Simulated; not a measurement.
# RbCo2Se2: which magnetic order is lowest, part 2 of 2

A self-consistent run ends on one state, which hangs on the start. Several orders of RbCo2Se2 are therefore started and their energies compared.

Plane-wave spin-polarised DFT; first run at PBEsol with U = 3.5 eV on Co d; each input names its own settings.

So far. Step 2 (Run 1 (ferro ++)): The run ends ferromagnetic, with moments up to 2.09 μB. Step 3 (Start 2: antiferro +−): The run ends ferrimagnetic, with moments up to 2.01 μB, 17.1 meV an atom above the first run in free energy.

In doubt: couplings from runs with rigid moments are approximate, which bears on exchange couplings and what follows from them.

## (4) Start 3: antiferro q=(0,0,1/2) +−+−

Level of this step: PBEsol with U = 3.5 eV on Co d; plane-wave spin-polarised DFT, collinear, default PAW files, self-consistent single point.

Wavevectors q are in fractions of the reciprocal vectors of the first cell as typed.

The shells start from the occupation matrices of the lowest run so far, in the hope that the orders share one orbital state.

This order needs a doubled cell of 10 atoms.

Contents of input.yaml:

```yaml
crystal:
  lattice:
    - [-1.958715, 1.958715, 6.976112]
    - [1.958715, -1.958715, 6.976112]
    - [3.91743, 3.91743, -13.952224]
  atoms:
    - { symbol: Rb, position: [0.0, 0.0, 0.0] }
    - { symbol: Rb, position: [0.0, 0.0, 0.5] }
    - { symbol: Co, position: [0.75, 0.25, 0.25], spin: 3.0 }
    - { symbol: Co, position: [0.75, 0.25, 0.75], spin: -3.0 }
    - { symbol: Co, position: [0.25, 0.75, 0.25], spin: 3.0 }
    - { symbol: Co, position: [0.25, 0.75, 0.75], spin: -3.0 }
    - { symbol: Se, position: [0.344085, 0.344085, 0.0] }
    - { symbol: Se, position: [0.344085, 0.344085, 0.5] }
    - { symbol: Se, position: [0.655915, 0.655915, 0.0] }
    - { symbol: Se, position: [0.655915, 0.655915, 0.5] }
magnetization:
  spin_polarized: true
kpoints:
  mp_grid: { grid: [10, 10, 5] }
hamiltonian:
  xc: pbesol
  hubbard:
    occupation_matrices:
      a1_more:
        matrix:
          - [0.9881, 0.0, 0.0, 0.0, 0.0]
          - [0.0, 0.9816, 0.0, 0.0, 0.0]
          - [0.0, 0.0, 0.9816, 0.0, 0.0]
          - [0.0, 0.0, 0.0, 0.9741, 0.0]
          - [0.0, 0.0, 0.0, 0.0, 0.9873]
      a1_less:
        matrix:
          - [0.9479, 0.0, 0.0, 0.0, 0.0]
          - [0.0, 0.1917, 0.0, 0.0, 0.0]
          - [0.0, 0.0, 0.1917, 0.0, 0.0]
          - [0.0, 0.0, 0.0, 0.8349, 0.0]
          - [0.0, 0.0, 0.0, 0.0, 0.7229]
      a2_more:
        matrix:
          - [0.9882, 0.0, 0.0, 0.0, 0.0]
          - [0.0, 0.9798, 0.0, 0.0, 0.0]
          - [0.0, 0.0, 0.9798, 0.0, 0.0]
          - [0.0, 0.0, 0.0, 0.9775, 0.0]
          - [0.0, 0.0, 0.0, 0.0, 0.9925]
      a2_less:
        matrix:
          - [0.9314, 0.0, 0.0, 0.0, 0.0]
          - [0.0, 0.3988, 0.0, 0.0, 0.0]
          - [0.0, 0.0, 0.3988, 0.0, 0.0]
          - [0.0, 0.0, 0.0, 0.9258, 0.0]
          - [0.0, 0.0, 0.0, 0.0, 0.1936]
    sites:
      - { site: 2, l: d, u_eff: 3.5, starting_ns: [{ spin: up, occupation_matrix: a1_more }, { spin: down, occupation_matrix: a1_less }] }
      - { site: 3, l: d, u_eff: 3.5, starting_ns: [{ spin: up, occupation_matrix: a1_less }, { spin: down, occupation_matrix: a1_more }] }
      - { site: 4, l: d, u_eff: 3.5, starting_ns: [{ spin: up, occupation_matrix: a2_more }, { spin: down, occupation_matrix: a2_less }] }
      - { site: 5, l: d, u_eff: 3.5, starting_ns: [{ spin: up, occupation_matrix: a2_less }, { spin: down, occupation_matrix: a2_more }] }
    projectors: ortho-atomic
scf:
  occupations: { method: fermi_dirac, width: 0.1 }
  lower_state_search: "off"
checkpoint:
  write: ground.run
  compress: false
  write_wavefunctions: false
  write_every: 100000
```

Started as:

```
$ dft run input.yaml --threads 4 --pin off --max-ram 8192MiB --backend cpu --events-out ev --progress --plain --runs-dir out
```

Numbers of over 12 decimals in the logs are rounded to 6 here.

Output:

```text
Warning: crystal.symmetry: narrowed to the stabiliser of the occupation matrices — unitary ops 8 → 4, anti-unitary 8 → 4; lowered by the specified shells (site 2, l: d), (site 3, l: d), (site 4, l: d), (site 5, l: d); largest admitted image defect 8.9e-16, smallest excluded 5.3e-1 — at a splitting's scale: the group the occupation matrices' own texture admits
[...]
SCF iter  46: F=—  HF=-48499.317490 eV  |F-HF|=—  |Δ(HF+E_count)|=   4.41e-3  Δρ=2.74e-3 (↑2.74e-3 ↓2.74e-3)  dr2=2.67e-2  dr2_m=7.51e-3  M=0.000 μB ∫|m|=8.047 μB  ethr=2.61e-8  ⟨swp⟩=1.4  Hψ=31729  notcnv=0
Mixer restart at iter 46: flushing history
iteration 46: the SCF's residuals had fallen too slowly under its mixing. It goes on by minimising its free energy, and can end on another state than longer mixing would; under `scf.algorithm: density_mixing` no SCF does so, but by `scf.convergence.dm_fallback`
```

Elapsed: 5 min, on 4 threads of Arm Neoverse V2, shared host; peak memory 4.4 GiB.

Residual by cycle:

cycle, log10 residual and a bar from the least value:
```
        1        1.9 ##############################
        5       -0.4 #################
        9       -2.3 #######
       13       -3.0 ###
       17       -2.4 ######
       21       -3.2 ##
       26       -3.5 
       30       -3.3 #
       34       -3.2 ##
       38       -2.6 #####
       42       -2.3 ######
       46       -1.6 ###########
```

The run was cut off at its time limit.

After 46 cycles the residual stands at 0.027.

## (5) Start 4: antiferro q=(0,1/2,0) +−+−

The shells start from the occupation matrices of the lowest run so far, in the hope that the orders share one orbital state.

This order needs a doubled cell of 10 atoms.

input.yaml, the sections that differ from step 4:

```yaml
crystal:
  lattice:
    - [-1.958715, 1.958715, 6.976112]
    - [3.91743, -3.91743, 13.952224]
    - [1.958715, 1.958715, -6.976112]
  atoms:
    - { symbol: Rb, position: [0.0, 0.0, 0.0] }
    - { symbol: Rb, position: [0.0, 0.5, 0.0] }
    - { symbol: Co, position: [0.75, 0.125, 0.5], spin: 3.0 }
    - { symbol: Co, position: [0.75, 0.625, 0.5], spin: -3.0 }
    - { symbol: Co, position: [0.25, 0.375, 0.5], spin: 3.0 }
    - { symbol: Co, position: [0.25, 0.875, 0.5], spin: -3.0 }
    - { symbol: Se, position: [0.344085, 0.1720425, 0.0] }
    - { symbol: Se, position: [0.344085, 0.6720425, 0.0] }
    - { symbol: Se, position: [0.655915, 0.3279575, 0.0] }
    - { symbol: Se, position: [0.655915, 0.8279575, 0.0] }
kpoints:
  mp_grid: { grid: [10, 5, 10] }
# magnetization, hamiltonian, scf, checkpoint: as in step 4
```

Output:

```text
Warning: crystal.symmetry: narrowed to the stabiliser of the occupation matrices — unitary ops 4 → 2, anti-unitary 4 → 2; lowered by the specified shells (site 2, l: d), (site 3, l: d), (site 4, l: d), (site 5, l: d); largest admitted image defect 4.4e-16, smallest excluded 5.3e-1 — at a splitting's scale: the group the occupation matrices' own texture admits
[...]
SCF iter  44: F=—  HF=-48499.344529 eV  |F-HF|=—  |Δ(HF+E_count)|=   5.21e-5  Δρ=1.19e-4 (↑1.19e-4 ↓1.19e-4)  dr2=2.70e-5  dr2_m=1.77e-5  M=0.000 μB ∫|m|=8.730 μB  β_m=0.88  ethr=2.14e-8  ⟨swp⟩=3.2  Hψ=33511  notcnv=0  defer=1536
SCF iter  45: F=—  HF=-48499.344618 eV  |F-HF|=—  |Δ(HF+E_count)|=   8.89e-5  Δρ=4.87e-5 (↑4.87e-5 ↓4.87e-5)  dr2=1.05e-5  dr2_m=1.18e-6  M=0.000 μB ∫|m|=8.732 μB  β_m=0.94  ethr=1.80e-8  ⟨swp⟩=2.0  Hψ=23624  notcnv=0  defer=1536
Error: SIGTERM received: cancelled by the caller after 45 completed SCF iterations
```

Wall time 5 min (4 threads); peak memory 3.8 GiB.

Residual by cycle:

cycle, log10 residual and a bar from the least value:
```
        1        1.9 ##############################
        5       -0.5 ####################
        9       -1.1 #################
       13       -2.0 #############
       17       -2.2 ############
       21       -2.7 ##########
       25       -3.1 ########
       29       -3.3 #######
       33       -4.1 ####
       37       -3.6 ######
       41       -3.6 ######
       45       -5.0
```

The run was cut off at its time limit.

After 45 cycles the residual stands at 1.0e-5.

The program's message: “Error: SIGTERM received: cancelled by the caller after 45 completed SCF iterations”

## (6) The states side by side

Lowest of the starts tried; no proof of the ground state. Ranking, by row:

```csv
typed order,final state,order kept,energy over the lowest (meV an atom),energy (meV a magnetic atom),largest moment (μB),net moment (μB a cell),atoms
ferro ++,ferromagnetic,yes,0,0,2.088,4.716,5
antiferro +-,ferrimagnetic,yes,17.07,42.67,2.009,-0.478,5
```

## (7) What came out

```json
{
 "lowest of the finished runs": "ferromagnetic (typed ferro ++)",
 "largest site moment in that state": "2.09 μB",
 "net moment a cell in that state": "4.72 μB",
 "next state": "ferrimagnetic, 42.7 meV a magnetic atom higher"
}
```

What this shows: Of the runs that finished, the ferromagnetic state from the start «ferro ++» lies lowest, with moments up to 2.09 μB, 43 meV a magnetic atom below the next, a ferrimagnetic state. A coupling run on the lowest state with moments reads a negative rotation (-40 meV a cell at q = (0.25, -0.25, -0.50) of its cell, a point of a coarse mesh), so another order, collinear or not, may lie lower; for orders in the ranking the self-consistent energies outweigh this reading. Not in the ranking, since the run did not finish: «antiferro q=(0,0,1/2) +−+−» and «antiferro q=(0,1/2,0) +−+−». When it was cut, «antiferro q=(0,0,1/2) +−+−» had a Harris–Foulkes energy 23 meV an atom below the lowest ranked state, so the ranking may miss the ground state. When it was cut, «antiferro q=(0,1/2,0) +−+−» had a Harris–Foulkes energy 26 meV an atom below the lowest ranked state, so the ranking may miss the ground state.

Caveats: Only free energies at a smearing of 0.1 eV are compared; with states at the Fermi level the differences shift at zero width. Only 2 distinct end states were reached, which is no proof of the ground state: further patterns and wavevectors are not in the ranking. The cell is a computed entry of a database, at its computed volume; whether it is the phase that this substance takes at low temperature was not checked, so the results belong to this structure alone. This state has no gap, for one spin at least. Whether the real crystal is a metal was not checked: correlation or a distortion that this level or cell lacks can open a gap in such compounds, and a U can create order in a metal.

[Logs and program files are shortened in this print: banners, set-up blocks, solver, clock and traceback lines can be left out without a mark of their own.]

[Logs are printed without paths, hosts, clocks, repeated set-up lines and the standing remarks that a program may print on its own settings, such as how far it seeks lower states.]

[Hosts, paths, dates, database ids (printed as entryN), source tags and the programs' standing remarks are cut or masked in the printed files.]

[Where a cell is said to come from a database of computed structures, the database is the Materials Project.]
